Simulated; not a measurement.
# Charge state +3 of P_i (4-fold void) in ZnP2O6 (C2/c), part 2 of 2

Wanted: the geometry of P_i (4-fold void) at charge +3 in ZnP2O6 (C2/c), and the states that it brings. We take a cell of 72 host atoms with 1 P put in.

Plane-wave PAW DFT, PBEsol; relaxation and single points of a defect supercell at fixed charge in a uniform background.

So far: The starting structure; Geometry, PBEsol.

### 2. Geometry, PBEsol (continued)

Level of this step: plane-wave PAW DFT, PBEsol; relaxation of all atoms of a defect supercell at fixed charge in a uniform background.

Step by step:

```tsv
step	energy less that of the first step (eV)	largest force component (eV/Å)
1	0.0000	6.2735
2	-3.2054	4.4510
3	-6.5489	2.0266
4	-7.4307	1.7837
5	-7.8364	1.0325
6	-8.0493	0.4215
7	-7.9820	0.8398
8	-8.1664	0.2614
9	-8.1855	0.3878
10	-8.2145	0.1910
11	-7.9855	0.8389
12	-8.2384	0.1326
13	-8.2176	0.3388
14	-8.2460	0.0675
15	-8.2468	0.0577
16	-8.2379	0.1007
17	-8.2485	0.0273
18	-8.2432	0.1002
19	-8.2492	0.0254
20	-8.2491	0.0233
21	-8.2495	0.0083
```

Relaxation steps 7, 11, 13, 16, 18, 20 were tried and not accepted.

The atoms that moved most (Å, from the sites as typed, ahead of the random displacement, the mean shift of all atoms taken out):

```tsv
atom	dx	dy	dz	length
P73	-0.113	0.655	-0.153	0.682
Zn8	0.240	0.101	-0.401	0.478
O47	-0.204	-0.326	0.004	0.385
O41	0.119	-0.227	-0.217	0.336
O35	0.182	-0.022	0.258	0.317
Zn1	-0.018	0.308	-0.026	0.310
Zn5	-0.048	0.019	0.277	0.281
O64	-0.243	-0.125	0.022	0.274
```

The largest force component ends at 0.0083 eV/Å, within the tolerance of 0.02 eV/Å. The energy fell by 8.25 eV, counted from the randomly displaced start.

Neighbours of P73 at the end:

```tsv
atom	distance (Å)
O41	1.725
O47	1.734
O35	1.758
O37	2.443
O63	2.778
P19	2.897
O59	2.957
P9	2.983
```

Among the atoms that came to bonding distance: O35–P73 1.76 Å (from 2.29); O41–P73 1.72 Å (from 2.57); O47–P73 1.73 Å (from 2.57).

### 3. Single point

The relaxed structure is kept and the sampling changed to a 2×2×2 shifted mesh. This run also reports how far each state near the gap is spread.

The sampling is now a 2×2×2 shifted mesh.

Input file qp3.point/input.yaml:

```yaml
crystal:
  checkpoint: "../qp3.relax.run"
  host: checkpoint
total_charge: 3
basis:
  ecutwfc: 420
  xc_grid: 2
hamiltonian:
  xc: pbesol
kpoints:
  mp_grid: { grid: [2, 2, 2], shift: [0.5, 0.5, 0.5] }
scf:
  occupations: { method: fermi_dirac, width: 0.01 }
  max_iter: 60
output:
  forces: true
  eigenvalues: true
  charged_corrections:
    epsilon: [2.92, 3.0, 2.95]
    static_epsilon: [[6.07, 0.0, -0.33], [0.0, 7.97, 0.0], [-0.33, 0.0, 7.91]]
    defect_position: [0.968488, 0.281512, 0.218488]
  eigenstates: { localisation: true }
  populations: true
  band_densities: [{ bands: [v1, v1] }, { bands: [c1, c1] }]
  write_density: true
  write_potential: true
  volumetric_format: npy
  elf: true
checkpoint:
  read: "../qp3.relax.run"
  write: "../qp3.point.run"
  compress: false
  write_wavefunctions: false
  write_every: 100000
```

On the command line:

```console
dft run input.yaml --threads 4 --pin off --max-ram 7536MiB --backend cpu --events-out ev --progress --plain --runs-dir out
```

Numbers of over 12 decimals in the logs are rounded to 6 here.

Output:

```text
[...]
crystal.checkpoint: the structure is that of <dir>, a `relax` run, at its step 21: its result, under pbesol at a charge of 3 e; 73 atoms read, 0 with a starting moment; crystal.structure_sha256 for this input is
[...]
Crystal: 73 atoms, lattice volume = 823.122 Å³
Basis set: ecut = 420 eV, 16069 PW (Γ), exchange–correlation on 144×128×180 points (8 copies of the dense FFT grid, shifted against one another)
Bands: 306, of which v1, the nominal top of the filled ones, is band 233 counted from 1 (232 counted from 0)
Symmetry: 1 space group operations
[...]
k-points: 4 of 8 (time reversal used)
[...]
Stability of the state it starts from, as read at its close in the unpolarized treatment: not read negative (Ritz values of 1 − χ₀K, real part plus size of imaginary part, from 1.1 to 1.3, by its mixing steps under no symmetry)
[...]
iter 1 solved again at ethr=4.91e-7 eV; its pass at ethr=3.10e-3 eV (dr2=2.29e-3 eV) is discarded
[...]
SCF iter   5: F=-65794.179176 eV  HF=-65794.179176 eV  |F-HF|=1.49e-8  |Δ(HF+E_count)|=   8.05e-8  Δρ=3.34e-6  dr2=8.26e-8  ethr=2.15e-11  ⟨swp⟩=14.0  Hψ=9507  notcnv=0
SCF 1 converged in 5 iterations: F = -65794.179176 eV  dr2 = 8.26e-8
[...]
SCF converged after 5 iterations
Free energy (F): -65794.179176 eV
[...]
Internal energy: -65794.179176 eV  (E = F + TS)
E sigma→0 (E₀):  -65794.179176 eV
Fermi energy:    7.026729 eV
[...]
--- Forces (eV/Å), atoms counted from 1 ---
  atom   1  Zn    -0.00435419     0.00147432     0.00061385
  atom   2  Zn     0.00242064     0.00090717     0.00240158
  [... 16 atoms left out ...]
  atom  19  P      0.00111901     0.00248127    -0.00232052
  [... 15 atoms left out ...]
  atom  35  O      0.00030543     0.00259888    -0.00557714
  [... 1 atom left out ...]
  atom  37  O     -0.00749140     0.01668758     0.00796584
  [... 3 atoms left out ...]
  atom  41  O     -0.00691688     0.00322412     0.00447484
  [... 5 atoms left out ...]
  atom  47  O      0.00432887     0.00857665     0.00458214
  [... 2 atoms left out ...]
  atom  50  O     -0.00446244     0.00069984    -0.00006254
  [... 4 atoms left out ...]
  atom  55  O     -0.00072331     0.00113233    -0.00558031
  [... 3 atoms left out ...]
  atom  59  O      0.00476467    -0.00140343     0.00468686
  [... 3 atoms left out ...]
  atom  63  O     -0.00042264    -0.00488221     0.00456426
  [... 9 atoms left out ...]
  atom  73  P     -0.00756091    -0.00536976     0.00282376
  max |Σ_I F_I| component: 3.94e-5 eV/Å
--- Charged-cell corrections in eV (Makov–Payne, q = +3.000 e, ε = [2.920, 3.000, 2.950] of the electrons, [[6.070, 0.000, -0.330], [0.000, 7.970, 0.000], [-0.330, 0.000, 7.910]] with the ions) ---
[...]
F Makov-Payne    = n/a  (the rows are of the electrons' constant alone; dft place-levels tells what screens the charge)
[...]
--- Band table (eV) ---
[...]
[... further k-points left out ...]
--- Löwdin populations: 73 sites ---
  site symbol       q [e]
     0     Zn     10.4778
     1     Zn     10.4668
  [... 16 atoms left out ...]
    18      P      2.8248
  [... 15 atoms left out ...]
    34      O      6.7074
  [... 1 atom left out ...]
    36      O      6.8429
  [... 3 atoms left out ...]
    40      O      6.7056
  [... 5 atoms left out ...]
    46      O      6.7056
  [... 2 atoms left out ...]
    49      O      6.7055
  [... 4 atoms left out ...]
    54      O      6.7138
  [... 3 atoms left out ...]
    58      O      6.7103
  [... 3 atoms left out ...]
    62      O      6.7028
  [... 9 atoms left out ...]
    72      P      3.7378
  spilling = 0.015135 (of n_electrons = 466.000000)
--- Band densities, each state counted as filled ---
  window                                       electrons  max residual (eV)  cut levels
  bands: [v1, v1]                               2.000000             1.7e-9           0
  bands: [c1, c1]                               2.000000             1.8e-4           0
```

Elapsed: 98 s, on 4 threads of Arm Neoverse V1, shared host; peak memory 4.5 GiB.

Under PBEsol at a 2×2×2 shifted mesh the largest force component on this structure is 0.02 eV/Å.

From eigenstates.tsv, first k-point; energies on the run's zero. The participation number counts the atoms that a state is spread over, of 73; bands count from 0.

```tsv
spin	band	energy (eV)	occupation	participation	largest share on	share
both	227	4.448	2.00	25.7	O30	0.12
both	228	4.501	2.00	28.9	O68	0.08
both	229	4.550	2.00	35.7	Zn6	0.06
both	230	4.606	2.00	32.1	O43	0.06
both	231	4.654	2.00	14.0	P73	0.18
both	232	4.712	2.00	19.6	Zn2	0.12
both	233	9.353	0.00	3.6	P73	0.50
both	234	9.539	0.00	29.0	P73	0.14
both	235	9.917	0.00	8.9	P73	0.31
both	236	10.373	0.00	12.7	P73	0.23
both	237	10.838	0.00	23.3	Zn1	0.14
```

Under PBEsol at the first k-point of a 2×2×2 shifted mesh, the highest filled state is spread over 20 of 73 atoms, and the lowest empty one, 4.64 eV above it, is spread over 4 of 73 atoms.

Löwdin populations of the atoms near the centre, and their excess over far atoms of the same element, which can also hold differences between inequivalent host sites (the log counts sites from 0):

```tsv
atom	distance from the centre (Å)	electrons	excess
P73	0.67	3.738	0.925
O35	1.98	6.707	-0.111
O47	2.18	6.706	-0.113
O41	2.28	6.706	-0.113
O37	2.32	6.843	0.024
O63	2.33	6.703	-0.116
O59	2.34	6.710	-0.108
P19	2.78	2.825	0.012
```

Smooth density of the highest filled band in the ac plane at fractional y = 0.282, through the centre, with atoms of P and O within 0.45 Å of it.

Ten steps, logarithmic in the rise over the least value, from '_' (0.00 Å⁻³) to '@' (0.12 Å⁻³), each cell a mean:
```
--..____________....______________________________..::..::
====::____::::..__________________________________..::::::
==++==..__--++++==::____________..----==::__________..::..
..----..__::**%%%%**--__________..--======..__________....
____________==##@@%%++::____________..__....______________
______________::====--..__________________________________
__________________________________________________________
________..::::..__________________________________________
________..--==--..______......____________________________
__________..::::::______::==++--::________________________
________________________..--==--::..______________________
____________________________........______________________
________________..________________....____________________
..__________________________________....__________________
..______________________________..::::----__________..----
--..________..::::..____________..--++====::____..::....--
::..________..::--::..______________..::..____..--==****==
**==::________________________________________..--++##%%%%
@@##++::________________________________________..==##@@@@
@@@@##==__..______________________________________..==##%%
**##**==..__..____________..::..______________..--::..--++
::----::..________________..==++--______________..--::__..
____________________________..----..______________________
______________......______________________________________
```
Columns run along a (10.2 Å), rows up along c (13.2 Å). Atoms in or near the plane, at fractional coordinates: P at (0.94, 0.45), P at (0.94, 0.96), O at (0.66, 0.34), O at (0.64, 0.86), O at (0.52, 0.06), O at (0.52, 0.55), O at (0.30, 0.27), P at (0.00, 0.26).

Smooth density of the lowest empty band in the ac plane at fractional y = 0.282, through the centre, with atoms of P and O within 0.45 Å of it.

Ten steps, logarithmic in the rise over the least value, from '0' (0.00 Å⁻³) to '9' (0.38 Å⁻³), each cell a mean:
```
00000000000000000000000000000
00000000000000000000000000000
00000000000000000010000000000
00000000000000000000000000000
00000000000000000000000000000
00000000000000000000000000000
00000000000000000000000000000
00000000000000000000000000000
00000000000000000000000000000
00000000000000000000000000000
00000000000000000000000000000
20000000000000000000000000123
53100000000000000000000000145
54210000000000000000000000024
22210000000000000002101222134
42000000000000000003302456544
31100000000000000000101468997
62110000000000000000001257999
56641000000000000000000124566
89974100000000000000000000015
78875200000000000000000000024
45665300000000000000000000002
12333210000000000000000000000
00011100000000000000000000000
```
Columns run along a (10.2 Å), rows up along c (13.2 Å). Atoms in or near the plane, at fractional coordinates: P at (0.94, 0.45), P at (0.94, 0.96), O at (0.66, 0.34), O at (0.64, 0.86), O at (0.52, 0.06), O at (0.52, 0.55), O at (0.30, 0.27), P at (0.00, 0.26).

ELF in the ac plane at fractional y = 0.282, through the centre, with atoms of P and O within 0.45 Å of it. It is the smooth field of the valence electrons, not physical close to the nuclei.

Ten even steps from '0' (0.00) to '9' (0.98), each cell a mean:
```
33210001232000134432001243112
63100011111000036775200012367
76300244310000047767730000257
77410367764100026866873000025
23200258887510001478874000001
00000014677520000012331000000
00001211122100000000000000000
00013443100012210000001221000
00001344210267763100015777520
00000012110168887410003688851
00000000000036777620000257862
22100001110003677641001234543
33310001221000234332101233111
42110001111000025775200012466
75100233210000026877741000368
77400477753100004876884000146
55310378887410001478885103555
54210026788620000013432004897
75521101233200000000000001799
99743431000012210000025652159
67632332000378874100037888512
01100011000278777410003678740
00000000000036767620000247751
33210001220002577631001333222
```
Columns run along a (10.2 Å), rows up along c (13.2 Å). Atoms in or near the plane, at fractional coordinates: P at (0.94, 0.45), P at (0.94, 0.96), O at (0.66, 0.34), O at (0.64, 0.86), O at (0.52, 0.06), O at (0.52, 0.55), O at (0.30, 0.27), P at (0.00, 0.26).

### 4. Results

| Property | Result |
| --- | --- |
| charge | +3 |
| total moment | none, the run has no spin polarisation |
| energy gained in the first finished relaxation of this state as set up | 8.25 eV, from the start as set up |
| largest displacement from the places given at the start | 0.68 Å |
| neighbours of P73 | O 1.72, O 1.73, O 1.76, O 2.44, O 2.78, P 2.90, O 2.96 Å |
| highest filled state at the first k-point | spread over 20 of 73 atoms |
| lowest empty state at the first k-point | 4.64 eV above it, spread over 4 of 73 atoms |

What this shows: At charge +3 the cell relaxes by 8.25 eV from its start (a figure that depends in part on that start) in its first finished relaxation; after the last one (PBEsol) atoms stand up to 0.68 Å from the places given at the start; at the first k-point the highest filled state is spread over 20 of 73 atoms and the lowest empty one lies 4.64 eV above it. The energy fell by 8.249 eV from the randomly displaced start; against the sites as typed, P73 ends farthest off, by 0.68 Å, once the mean shift is taken out. P73 ends 0.67 Å from where it was put, so the defect's name tells the start alone. Limits: PBEsol makes the gap too small and tends to spread out bound carriers.

[Logs are printed without paths, hosts, clocks, repeated set-up lines and the standing remarks that a program may print on its own settings, such as how far it seeks lower states.]

[Hosts, paths, dates, database ids (printed as entryN), source tags and the programs' standing remarks are cut or masked in the printed files.]

[A defect's name tells the site on which it was built; relaxed atoms can leave that site.]

[For some hosts the program warned that the k-mesh of the response run may be too coarse for force constants and the static dielectric constant; such warnings are not shown here.]
